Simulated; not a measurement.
## V_Na (site 2) in Na3BrO (Pm-3m), charge 0

Aim: the structure, spin and electronic states of V_Na (site 2) in Na3BrO (Pm-3m) with charge 0. The model is a cell of 60 host atoms with 1 Na taken out.

Calculated with an electronic-structure code; plane-wave PAW DFT, PBEsol and r2SCAN; relaxation and single points of a defect supercell.

**1. Starting point**

The cell holds 59 atoms: 35 Na, 12 Br and 12 O. Cell: a = 10.156 Å, b = 12.847 Å, c = 9.084 Å, α = 90.0°, β = 90.0°, γ = 108.4°. It derives from Na3BrO (space group Pm-3m). Nearest the centre at fractional (0.667, 0.417, 0.500): O15 at 2.27 Å, O29 at 2.27 Å, Na18 at 3.21 Å, Na3 at 3.21 Å, Br54 at 3.21 Å, Br26 at 3.21 Å, Na35 at 3.21 Å, Na50 at 3.21 Å.

Coordinates:

```xyz
59
Lattice="9.0841 4.5420 0.0000 -9.0841 9.0841 0.0000 0.0000 0.0000 9.0841" Properties=species:S:1:pos:R:3 pbc="T T T"
Na    0.0000    2.2710    2.2710
Na    4.5420    2.2710    2.2710
Na    4.5420    6.8130    2.2710
Na   -2.2710    4.5420    2.2710
Na    2.2710    4.5420    2.2710
Na    6.8130    4.5420    2.2710
Na   -2.2710    2.2710    0.0000
Na    2.2710    2.2710    0.0000
Na    2.2710    6.8130    0.0000
Br    0.0000    0.0000    0.0000
Br    0.0000    4.5420    0.0000
Br    4.5420    4.5420    0.0000
O    -2.2710    2.2710    2.2710
O     2.2710    2.2710    2.2710
O     2.2710    6.8130    2.2710
Na    0.0000    2.2710    6.8130
Na    4.5420    2.2710    6.8130
Na    4.5420    6.8130    6.8130
Na   -2.2710    4.5420    6.8130
Na    2.2710    4.5420    6.8130
Na    6.8130    4.5420    6.8130
Na   -2.2710    2.2710    4.5420
Na    2.2710    2.2710    4.5420
Br    0.0000    0.0000    4.5420
Br    0.0000    4.5420    4.5420
Br    4.5420    4.5420    4.5420
O    -2.2710    2.2710    6.8130
O     2.2710    2.2710    6.8130
O     2.2710    6.8130    6.8130
Na   -4.5420    6.8130    2.2710
Na    0.0000    6.8130    2.2710
Na    0.0000   11.3551    2.2710
Na   -6.8130    9.0841    2.2710
Na   -2.2710    9.0841    2.2710
Na    2.2710    9.0841    2.2710
Na   -6.8130    6.8130    0.0000
Na   -2.2710    6.8130    0.0000
Na   -2.2710   11.3551    0.0000
Br   -4.5420    4.5420    0.0000
Br   -4.5420    9.0841    0.0000
Br    0.0000    9.0841    0.0000
O    -6.8130    6.8130    2.2710
O    -2.2710    6.8130    2.2710
O    -2.2710   11.3551    2.2710
Na   -4.5420    6.8130    6.8130
Na    0.0000    6.8130    6.8130
Na    0.0000   11.3551    6.8130
Na   -6.8130    9.0841    6.8130
Na   -2.2710    9.0841    6.8130
Na    2.2710    9.0841    6.8130
Na   -6.8130    6.8130    4.5420
Na   -2.2710    6.8130    4.5420
Na   -2.2710   11.3551    4.5420
Br   -4.5420    4.5420    4.5420
Br   -4.5420    9.0841    4.5420
Br    0.0000    9.0841    4.5420
O    -6.8130    6.8130    6.8130
O    -2.2710    6.8130    6.8130
O    -2.2710   11.3551    6.8130
```

Screening for the image-charge correction: ε∞ = 3.26, ε0 = 9.40, from a response run on this crystal (DFPT, PBEsol) at that run's own cell.

The cell's shortest repeat is 9.1 Å.

The run is spin-polarised, with the moment locked to 1 μB.

**2. Geometry, PBEsol**

Each atom starts 0.05 Å or so off its site in a random direction: a symmetric start keeps its symmetry, and would miss off-centre moves and Jahn–Teller distortions. Forces are taken at one point at (¼, ¼, ¼). The electron count is odd, so at least one spin is unpaired; this run locks the moment at 1 μB.

File q0_M1.relax/input.yaml:

```yaml
crystal:
  lattice:
    - [9.08406599, 4.54203299, 0.0]
    - [-4.54203299, 4.54203299, 0.0]
    - [0.0, 0.0, 4.54203299]
  atoms:
    - { symbol: Na, position: [0.16666667, 0.33333333, 0.5] }
    - { symbol: Na, position: [0.5, 0.0, 0.5] }
    - { symbol: Na, position: [0.83333333, 0.66666667, 0.5] }
    - { symbol: Na, position: [0.16666667, 0.83333333, 0.5] }
    - { symbol: Na, position: [0.5, 0.5, 0.5] }
    - { symbol: Na, position: [0.83333333, 0.16666667, 0.5] }
    - { symbol: Na, position: [0.0, 0.5, 0.0] }
    - { symbol: Na, position: [0.33333333, 0.16666667, 0.0] }
    - { symbol: Na, position: [0.66666667, 0.83333333, 0.0] }
    - { symbol: Br, position: [0.0, 0.0, 0.0] }
    - { symbol: Br, position: [0.33333333, 0.66666667, 0.0] }
    - { symbol: Br, position: [0.66666667, 0.33333333, 0.0] }
    - { symbol: O, position: [0.0, 0.5, 0.5] }
    - { symbol: O, position: [0.33333333, 0.16666667, 0.5] }
    - { symbol: O, position: [0.66666667, 0.83333333, 0.5] }
  supercell: [1, 2, 2]
  defects: [{ vacancy: 23 }]
basis:
  ecutwfc: 420
  xc_grid: 2
hamiltonian:
  xc: pbesol
kpoints:
  mp_grid: { grid: [1, 1, 1], shift: [0.25, 0.25, 0.25] }
magnetization:
  spin_polarized: true
  initial_magnetization: 1
  spin_locking: { lock_magnetization: hard }
scf:
  occupations: { method: fixed }
  max_iter: 60
output:
  forces: true
  charged_corrections: { epsilon: 3.26, static_epsilon: 9.4 }
relax:
  f_tol: 0.02
  max_steps: 80
  random_displacement: { amplitude: 0.05, seed: 6020 }
checkpoint:
  write: "../q0_M1.relax.run"
  compress: false
  write_wavefunctions: true
  write_every: 100000
```

Run with:

```bash
$ dft run input.yaml --threads 4 --pin off --max-ram 7536MiB --backend cpu --events-out ev --progress --plain --runs-dir out
```

Numbers of over 12 decimals in the logs are rounded to 6 here.

Output:

```text
[... repeated set-up lines and file paths are left out, and long positions are rounded to six places ...]
Engine: dft, x86_64-unknown-linux-gnu
Pseudopotentials: kind: paw
Pseudopotential: Na, paw, valence charge 9, recommended cutoff 420 eV (normal), Na.paw
Pseudopotential: Br, paw, valence charge 7, recommended cutoff 420 eV (normal), Br.paw
Pseudopotential: O, paw, valence charge 6, recommended cutoff 420 eV (normal), O.paw
Functional definition: PBEsol
  exchange = pbesol_x
  correlation = pbesol_c
Crystal: 59 atoms, lattice volume = 1124.429 Å³
Basis set: ecut = 420 eV, 22007 PW (Γ), exchange–correlation on 144×180×128 points (8 copies of the dense FFT grid, shifted against one another)
Bands: 295, of which v1, the nominal top of the filled ones, is band 236 counted from 1 (235 counted from 0)
Symmetry: 1 space group operations
k-points: 1
Non-local potential: Na, projectors of the file, l = 0: 3, l = 1: 2, l = 2: 1
Non-local potential: Br, projectors of the file, l = 0: 2, l = 1: 2, l = 2: 2
Non-local potential: O, projectors of the file, l = 0: 2, l = 1: 2, l = 2: 1
PAW form: soft (Blöchl's): semilocal exchange-correlation on the pseudo side does not see the compensation charge
PAW frozen core: Na, regenerated for the run's functional, and the local potential with it (the file was generated under x = pbe(κ = 0.804, μ = 0.219515), c = pbe(β = 0.066725))
PAW frozen core: Br, regenerated for the run's functional, and the local potential with it (the file was generated under x = pbe(κ = 0.804, μ = 0.219515), c = pbe(β = 0.066725))
PAW frozen core: O, regenerated for the run's functional, and the local potential with it (the file was generated under x = pbe(κ = 0.804, μ = 0.219515), c = pbe(β = 0.066725))
PAW one-centre angular grid: Na, 110 points (default); XC on 64 Gauss nodes
PAW one-centre angular grid: Br, 110 points (default); XC on 64 Gauss nodes
PAW one-centre angular grid: O, 110 points (default); XC on 64 Gauss nodes
Initial density: superposition of atomic densities (chi_scale 0.1, normalization cell, long waves kept (reshape's long-wave potential 0.24 eV rms))
Starting moments: Σ|m| = 1 μB on 59 of 59 sites
Initial wavefunctions: pseudopotential atomic-orbital guess
Functional: x = pbesol(κ = 0.804, μ = 0.123457), c = pbesol(β = 0.046)
SCF iter   1: F=—  HF=-91302.159279 eV  |F-HF|=—  |Δ(HF+E_count)|=         —  Δρ=4.08e-2 (↑3.50e-2 ↓4.08e-2)  dr2=7.27e1  dr2_m=5.92e-1  M=1.000 μB ∫|m|=1.058 μB  β_m=0.30  ethr=3.10e-3  ⟨swp⟩=5.0  Hψ=1964  notcnv=0  defer=112
preconditioner: auto → Resta (q_TF=auto, 2.360 Å⁻¹)  ε∞=3.5  [insulator: Δε(μ)=0.279 eV  Ē_g=8.989 eV  n_scr=252 (ndim 8)  ℏωp=14.3 eV  f_vac=0.004  ε∞_Penn≈3.5]
spin=Collinear: Resta preconditioning applied to the charge; magnetization (m = ρ↑ − ρ↓) channel mixes plain (no charge-response kernel on spin).
SCF iter   2: F=—  HF=-91285.151118 eV  |F-HF|=—  |Δ(HF+E_count)|=    1.70e1  Δρ=2.83e-2 (↑2.06e-2 ↓2.83e-2)  dr2=3.42e1  dr2_m=7.67e-1  M=1.000 μB ∫|m|=1.084 μB  β_m=0.46  ethr=3.10e-3  ⟨swp⟩=2.0  Hψ=964  notcnv=0  defer=112
SCF iter   3: F=—  HF=-91278.527837 eV  |F-HF|=—  |Δ(HF+E_count)|=    6.62e0  Δρ=2.85e-2 (↑1.45e-2 ↓2.85e-2)  dr2=2.64e1  dr2_m=7.89e-1  M=1.000 μB ∫|m|=1.108 μB  β_m=0.42  ethr=3.10e-3  ⟨swp⟩=4.0  Hψ=1281  notcnv=0  defer=115
SCF iter   4: F=—  HF=-91273.448541 eV  |F-HF|=—  |Δ(HF+E_count)|=    5.08e0  Δρ=1.82e-2 (↑5.16e-3 ↓1.82e-2)  dr2=6.97e0  dr2_m=7.64e-1  M=1.000 μB ∫|m|=1.131 μB  β_m=0.67  ethr=3.10e-3  ⟨swp⟩=2.5  Hψ=827  notcnv=0  defer=114
SCF iter   5: F=—  HF=-91272.621394 eV  |F-HF|=—  |Δ(HF+E_count)|=   8.27e-1  Δρ=1.65e-2 (↑3.00e-3 ↓1.65e-2)  dr2=4.74e0  dr2_m=6.62e-1  M=1.000 μB ∫|m|=1.178 μB  β_m=0.62  ethr=1.48e-3  ⟨swp⟩=2.0  Hψ=802  notcnv=0  defer=115
SCF iter   6: F=—  HF=-91272.831636 eV  |F-HF|=—  |Δ(HF+E_count)|=   2.10e-1  Δρ=1.73e-2 (↑2.91e-3 ↓1.73e-2)  dr2=6.78e0  dr2_m=6.40e-1  M=1.000 μB ∫|m|=1.262 μB  β_m=0.43  ethr=1.01e-3  ⟨swp⟩=2.0  Hψ=825  notcnv=0  defer=115
SCF iter   7: F=—  HF=-91272.423672 eV  |F-HF|=—  |Δ(HF+E_count)|=   4.08e-1  Δρ=1.22e-2 (↑1.52e-3 ↓1.22e-2)  dr2=2.99e0  dr2_m=3.58e-1  M=1.000 μB ∫|m|=1.203 μB  β_m=0.52  ethr=1.01e-3  ⟨swp⟩=2.0  Hψ=597  notcnv=0  defer=114
SCF iter   8: F=—  HF=-91272.399541 eV  |F-HF|=—  |Δ(HF+E_count)|=   2.41e-2  Δρ=7.14e-3 (↑1.42e-3 ↓7.14e-3)  dr2=9.04e-1  dr2_m=1.22e-1  M=1.000 μB ∫|m|=1.130 μB  β_m=0.50  ethr=6.34e-4  ⟨swp⟩=2.0  Hψ=594  notcnv=0  defer=114
SCF iter   9: F=—  HF=-91272.378820 eV  |F-HF|=—  |Δ(HF+E_count)|=   2.07e-2  Δρ=2.77e-3 (↑4.76e-4 ↓2.77e-3)  dr2=1.45e-1  dr2_m=1.79e-2  M=1.000 μB ∫|m|=1.128 μB  β_m=0.55  ethr=1.92e-4  ⟨swp⟩=1.5  Hψ=581  notcnv=0  defer=115
SCF iter  10: F=—  HF=-91272.379226 eV  |F-HF|=—  |Δ(HF+E_count)|=   4.06e-4  Δρ=2.13e-3 (↑2.34e-4 ↓2.13e-3)  dr2=8.50e-2  dr2_m=1.13e-2  M=1.000 μB ∫|m|=1.127 μB  β_m=0.75  ethr=3.08e-5  ⟨swp⟩=2.0  Hψ=520  notcnv=0  defer=115
SCF iter  11: F=—  HF=-91272.378226 eV  |F-HF|=—  |Δ(HF+E_count)|=   1.00e-3  Δρ=1.31e-3 (↑2.97e-4 ↓1.31e-3)  dr2=3.12e-2  dr2_m=4.14e-3  M=1.000 μB ∫|m|=1.126 μB  β_m=0.62  ethr=1.81e-5  ⟨swp⟩=2.0  Hψ=530  notcnv=0  defer=115
SCF iter  12: F=—  HF=-91272.377039 eV  |F-HF|=—  |Δ(HF+E_count)|=   1.19e-3  Δρ=3.72e-4 (↑1.07e-4 ↓3.72e-4)  dr2=2.41e-3  dr2_m=3.00e-4  M=1.000 μB ∫|m|=1.126 μB  β_m=0.60  ethr=6.62e-6  ⟨swp⟩=2.0  Hψ=554  notcnv=0  defer=115
SCF iter  13: F=—  HF=-91272.377867 eV  |F-HF|=—  |Δ(HF+E_count)|=   8.28e-4  Δρ=5.27e-4 (↑1.04e-4 ↓5.27e-4)  dr2=5.21e-3  dr2_m=6.40e-4  M=1.000 μB ∫|m|=1.126 μB  β_m=0.60  ethr=5.13e-7  ⟨swp⟩=2.0  Hψ=785  notcnv=0  defer=112
SCF iter  14: F=—  HF=-91272.377962 eV  |F-HF|=—  |Δ(HF+E_count)|=   9.47e-5  Δρ=7.63e-4 (↑8.94e-5 ↓7.63e-4)  dr2=1.03e-2  dr2_m=1.41e-3  M=1.000 μB ∫|m|=1.127 μB  β_m=0.43  ethr=5.13e-7  ⟨swp⟩=2.0  Hψ=648  notcnv=0  defer=112
SCF iter  15: F=—  HF=-91272.377751 eV  |F-HF|=—  |Δ(HF+E_count)|=   2.11e-4  Δρ=2.59e-4 (↑5.42e-5 ↓2.59e-4)  dr2=1.36e-3  dr2_m=1.53e-4  M=1.000 μB ∫|m|=1.127 μB  β_m=0.40  ethr=5.13e-7  ⟨swp⟩=2.0  Hψ=489  notcnv=0  defer=112
SCF iter  16: F=—  HF=-91272.377697 eV  |F-HF|=—  |Δ(HF+E_count)|=   5.44e-5  Δρ=1.93e-4 (↑2.88e-5 ↓1.93e-4)  dr2=6.83e-4  dr2_m=8.94e-5  M=1.000 μB ∫|m|=1.127 μB  β_m=0.32  ethr=2.89e-7  ⟨swp⟩=2.0  Hψ=551  notcnv=0  defer=112
SCF iter  17: F=—  HF=-91272.377681 eV  |F-HF|=—  |Δ(HF+E_count)|=   1.58e-5  Δρ=1.03e-4 (↑1.24e-5 ↓1.03e-4)  dr2=1.97e-4  dr2_m=2.67e-5  M=1.000 μB ∫|m|=1.127 μB  β_m=0.32  ethr=1.45e-7  ⟨swp⟩=1.0  Hψ=480  notcnv=0  defer=112
[...]
SCF iter   9: F=—  HF=-91272.930779 eV  |F-HF|=—  |Δ(HF+E_count)|=   3.35e-5  Δρ=1.31e-4 (↑2.92e-5 ↓1.31e-4)  dr2=4.26e-4  dr2_m=3.91e-5  M=1.000 μB ∫|m|=1.126 μB  β_m=0.34  ethr=6.38e-7  ⟨swp⟩=1.5  Hψ=481  notcnv=0  defer=110
SCF iter  10: F=—  HF=-91272.930783 eV  |F-HF|=—  |Δ(HF+E_count)|=   3.51e-6  Δρ=6.79e-5 (↑1.60e-5 ↓6.79e-5)  dr2=8.70e-5  dr2_m=1.22e-5  M=1.000 μB ∫|m|=1.127 μB  β_m=0.32  ethr=9.05e-8  ⟨swp⟩=1.0  Hψ=480  notcnv=0  defer=110
SCF iter  11: F=—  HF=-91272.931531 eV  |F-HF|=—  |Δ(HF+E_count)|=   7.48e-4  Δρ=8.53e-5 (↑9.17e-6 ↓8.53e-5)  dr2=1.45e-4  dr2_m=1.90e-5  M=1.000 μB ∫|m|=1.127 μB  β_m=0.27  ethr=1.85e-8  ⟨swp⟩=1.5  Hψ=591  notcnv=0  defer=110
SCF iter  12: F=—  HF=-91272.931528 eV  |F-HF|=—  |Δ(HF+E_count)|=   2.47e-6  Δρ=1.98e-5 (↑4.40e-6 ↓1.98e-5)  dr2=7.56e-6  dr2_m=1.10e-6  M=1.000 μB ∫|m|=1.127 μB  β_m=0.30  ethr=1.85e-8  ⟨swp⟩=1.5  Hψ=481  notcnv=0  defer=110
SCF iter  13: F=—  HF=-91272.931529 eV  |F-HF|=—  |Δ(HF+E_count)|=   4.64e-7  Δρ=2.74e-5 (↑3.65e-6 ↓2.74e-5)  dr2=1.44e-5  dr2_m=1.70e-6  M=1.000 μB ∫|m|=1.127 μB  β_m=0.30  ethr=1.61e-9  ⟨swp⟩=2.0  Hψ=588  notcnv=0  defer=110
SCF iter  14: F=—  HF=-91272.931529 eV  |F-HF|=—  |Δ(HF+E_count)|=   2.09e-7  Δρ=1.57e-5 (↑2.04e-6 ↓1.57e-5)  dr2=4.42e-6  dr2_m=6.01e-7  M=1.000 μB ∫|m|=1.127 μB  β_m=0.23  ethr=1.61e-9  ⟨swp⟩=2.0  Hψ=496  notcnv=0  defer=110
SCF iter  15: F=—  HF=-91272.931529 eV  |F-HF|=—  |Δ(HF+E_count)|=   5.16e-8  Δρ=6.08e-6 (↑1.21e-6 ↓6.08e-6)  dr2=7.10e-7  dr2_m=8.91e-8  M=1.000 μB ∫|m|=1.127 μB  β_m=0.26  ethr=9.39e-10  ⟨swp⟩=1.0  Hψ=480  notcnv=0  defer=110
iter 16 did not close the SCF: its close was put off for a magnetic moment that had not settled (scf_convergence_deferred on its scf_iter line)
SCF iter  16: F=-91272.931529 eV  HF=-91272.931529 eV  |F-HF|=5.35e-8  |Δ(HF+E_count)|=   1.66e-8  Δρ=2.09e-6 (↑6.62e-7 ↓2.09e-6)  dr2=8.68e-8  dr2_m=1.08e-8  M=1.000 μB ∫|m|=1.127 μB  β_m=0.24  ethr=2.12e-11  ⟨swp⟩=2.0  Hψ=1246  notcnv=0
iter 17 did not close the SCF: its close was put off for a magnetic moment that had not settled (scf_convergence_deferred on its scf_iter line)
SCF iter  17: F=-91272.931529 eV  HF=-91272.931529 eV  |F-HF|=3.70e-9  |Δ(HF+E_count)|=   6.34e-9  Δρ=6.39e-7 (↑4.19e-7 ↓6.39e-7)  dr2=6.12e-9  dr2_m=1.39e-9  M=1.000 μB ∫|m|=1.127 μB  β_m=0.36  ethr=1.84e-11  ⟨swp⟩=1.0  Hψ=1080  notcnv=0
iter 18 did not close the SCF: its close was put off for a magnetic moment that had not settled (scf_convergence_deferred on its scf_iter line)
SCF iter  18: F=-91272.931529 eV  HF=-91272.931529 eV  |F-HF|=4.14e-8  |Δ(HF+E_count)|=   5.92e-9  Δρ=1.50e-6 (↑2.97e-7 ↓1.50e-6)  dr2=5.02e-8  dr2_m=5.06e-9  M=1.000 μB ∫|m|=1.127 μB  β_m=0.36  ethr=1.30e-12  ⟨swp⟩=1.0  Hψ=1257  notcnv=0
iter 19 did not close the SCF: its close was put off for a magnetic moment that had not settled (scf_convergence_deferred on its scf_iter line)
SCF iter  19: F=-91272.931529 eV  HF=-91272.931529 eV  |F-HF|=5.66e-9  |Δ(HF+E_count)|=  3.49e-10  Δρ=6.34e-7 (↑1.53e-7 ↓6.34e-7)  dr2=7.37e-9  dr2_m=1.11e-9  M=1.000 μB ∫|m|=1.127 μB  β_m=0.38  ethr=1.30e-12  ⟨swp⟩=1.0  Hψ=1256  notcnv=0
SCF iter  20: F=-91272.931529 eV  HF=-91272.931529 eV  |F-HF|=2.05e-9  |Δ(HF+E_count)|=  1.31e-10  Δρ=3.72e-7 (↑7.92e-8 ↓3.72e-7)  dr2=2.66e-9  dr2_m=3.57e-10  M=1.000 μB ∫|m|=1.127 μB  ethr=1.30e-12  ⟨swp⟩=1.0  Hψ=1078  notcnv=0
SCF 4 converged in 20 iterations: F = -91272.931529 eV  dr2 = 2.66e-9
relax step   4: F+E_penalty+E_count = -91272.93152872 eV  Δ(F+E_penalty+E_count) = -6.931e-3 eV  max|allowed force component| = 8.109e-3 eV/Å  Δτ_max = 0.0331 Å  (20 SCF iters, accepted)
NSCF: frozen V_eff on 1 k-points
the band table was solved once a step of the walk had ended and its energy, with any forces and stress, was formed, with the checks that follow a solve (2506 applications of the Hamiltonian). They found nothing against the state; [...]
SCF converged after 20 iterations
Stability checked in part: among states of this total moment the steps that led to this state did not find it unstable. No probe was made; neither looks for a lower state of another moment (fixed_total_moment; see scf.lower_state_search)
Magnetization: 1.0000 μB (236.0000 up, 235.0000 down)
Absolute magnetization: 1.1276 μB (∫|ρ↑−ρ↓|, with the PAW one-centre terms)
Spin contamination: 0.0045 ħ² per cell (⟨S²⟩ above its minimum at these occupations)
Per-site moments (μB) at R_I (Å): [(-0.000145817, 0.938730), (-0.000137934, 0.937615), (-0.000608077, 0.932458), [... 56 left out ...]
Free energy (F): -91272.931529 eV
Harris-Foulkes:  -91272.931529 eV  (|F-HF|=2.05e-9)
Internal energy: -91272.931529 eV  (E = F + TS)
E sigma→0 (E₀):  -91272.931529 eV
Fermi energy:    3.279175 (↑ 3.256834, ↓ 3.279175) eV
--- Per-component energies (eV) ---
  E_band       = -7466.896588
  E_kinetic    = 7938.863832
  E_local      = -53159.820356  (includes V_loc(G=0)·N_el)
  E_nonlocal   = 5489.749863
  E_hartree    = 19159.129662
  E_xc         = -5379.467729
  E_vxc        = -4136.097050  (∫ρ·V_xc dr)
  E_paw        = -37123.666325  (= ΣΔE_a)
  E_vpaw       = -1917.880739  (= ΣTr[D̂ρ^β])
  E_aug_tail   = 0.028144  (compensation charges beyond the density's cutoff)
  E_ewald      = -28201.193600
  E_core_change = 3.444981  (= ΣΔE_core)
  E_smearing   = -0.000000  (= −TS)
  E_closure    = -0.000000  (closes the sum)
  Σ components = -91272.931529   (vs F -91272.931529, Δ=0.00e0)
--- Forces (eV/Å), atoms counted from 1 ---
  atom   1  Na    -0.00306409    -0.00103520    -0.00299561
  atom   2  Na     0.00231864    -0.00082263    -0.00140380
  atom   3  Na     0.00148296     0.00004269     0.00235573
  [... 1 atom left out ...]
  atom   5  Na     0.00032342     0.00053283     0.00360909
  [... 9 atoms left out ...]
  atom  15  O     -0.00130360    -0.00053155     0.00590860
  [... 2 atoms left out ...]
  atom  18  Na    -0.00004705     0.00028398    -0.00160808
  [... 1 atom left out ...]
  atom  20  Na     0.00027617     0.00084481    -0.00392245
  [... 8 atoms left out ...]
  atom  29  O      0.00070503     0.00053279    -0.00800523
  [... 5 atoms left out ...]
  atom  35  Na    -0.00066299    -0.00237742     0.00337692
  [... 14 atoms left out ...]
  atom  50  Na    -0.00017317    -0.00320150    -0.00355917
  [... 3 atoms left out ...]
  atom  54  Br     0.00023074    -0.00260904    -0.00125347
  [... 1 atom left out ...]
  atom  56  Br    -0.00014803     0.00305199    -0.00016152
  [... 3 atoms left out ...]
  max |Σ_I F_I| component: 4.18e-5 eV/Å
--- Band table (eV) ---
  k-point 0 ↑: bands = ["-46.6072", "-46.6066", "-46.5916", "-46.5912", [... 287 left out ...] "11.0498", "11.1370", "11.1738", "11.1773"]
  k-point 0 ↓: bands = ["-46.6074", "-46.6068", "-46.5922", "-46.5917", [... 287 left out ...] "11.0539", "11.1381", "11.1772", "11.1859"]
--- Relaxed structure (4 steps of the walk, 4 accepted, 0 SCFs on fresh bases) ---
  F+E_penalty+E_count = -91272.93152872 eV   max|allowed force component| = 8.109e-3 eV/Å
  atoms:
    - { symbol: Na, position: [0.166821, 0.167616, 0.243901] }
    - { symbol: Na, position: [0.500478, 0.000611, 0.250024] }
    - { symbol: Na, position: [0.831788, 0.334555, 0.268577] }
    [... 1 atom left out ...]
    - { symbol: Na, position: [0.501986, 0.251877, 0.268662] }
    [... 9 atoms left out ...]
    - { symbol: O, position: [0.667060, 0.416699, 0.237314] }
    [... 2 atoms left out ...]
    - { symbol: Na, position: [0.831392, 0.334250, 0.730364] }
    [... 1 atom left out ...]
    - { symbol: Na, position: [0.501915, 0.251783, 0.729977] }
    [... 8 atoms left out ...]
    - { symbol: O, position: [0.667023, 0.416585, 0.762276] }
    [... 5 atoms left out ...]
    - { symbol: Na, position: [0.832122, 0.581508, 0.269759] }
    [... 14 atoms left out ...]
    - { symbol: Na, position: [0.832061, 0.581442, 0.730802] }
    [... 3 atoms left out ...]
    - { symbol: Br, position: [0.007579, 0.502293, 0.499860] }
    [... 1 atom left out ...]
    - { symbol: Br, position: [0.666982, 0.671990, 0.500126] }
    [... 3 atoms left out ...]
```

Wall time 2.4 min (4 threads of Intel Xeon 6975P-C (Granite Rapids), shared host); peak memory 3.5 GiB; 9.3 min of CPU time.

The steps of the relaxation:

| step | energy less that of the first step (eV) | largest force component (eV/Å) |
| --- | --- | --- |
| 1 | 0.0000 | 0.9723 |
| 2 | -0.3863 | 0.3367 |
| 3 | -0.5469 | 0.0276 |
| 4 | -0.5539 | 0.0081 |

The atoms that moved most (Å, from the sites as typed, ahead of the random displacement, the mean shift of all atoms taken out):

| atom | dx | dy | dz | length |
| --- | --- | --- | --- | --- |
| Na35 | 0.002 | -0.023 | 0.182 | 0.183 |
| Na20 | -0.002 | 0.024 | -0.180 | 0.181 |
| Na18 | -0.029 | -0.002 | -0.176 | 0.178 |
| Na31 | 0.030 | 0.002 | 0.173 | 0.176 |
| Na50 | 0.002 | -0.024 | -0.172 | 0.174 |
| Na5 | -0.002 | 0.025 | 0.172 | 0.174 |
| Na3 | -0.028 | 0.003 | 0.171 | 0.173 |
| Na46 | 0.029 | -0.003 | -0.169 | 0.171 |

The largest force component ends at 0.0081 eV/Å, within the tolerance of 0.02 eV/Å. The energy fell by 0.55 eV, counted from the randomly displaced start.

Neighbours of the ideal centre at the end:

| atom | distance (Å) |
| --- | --- |
| O29 | 2.383 |
| O15 | 2.386 |
| Na20 | 3.067 |
| Na31 | 3.069 |
| Na18 | 3.069 |
| Na46 | 3.070 |
| Na35 | 3.071 |
| Na50 | 3.074 |
| Na5 | 3.075 |
| Na3 | 3.076 |

[end of part 1 of 2]

[Logs are printed without paths, hosts, clocks, repeated set-up lines and the standing remarks that a program may print on its own settings, such as how far it seeks lower states.]

[Hosts, paths, dates, database ids (printed as entryN), source tags and the programs' standing remarks are cut or masked in the printed files.]

[A defect's name tells the site on which it was built; relaxed atoms can leave that site.]

[For some hosts the program warned that the k-mesh of the response run may be too coarse for force constants and the static dielectric constant; such warnings are not shown here.]
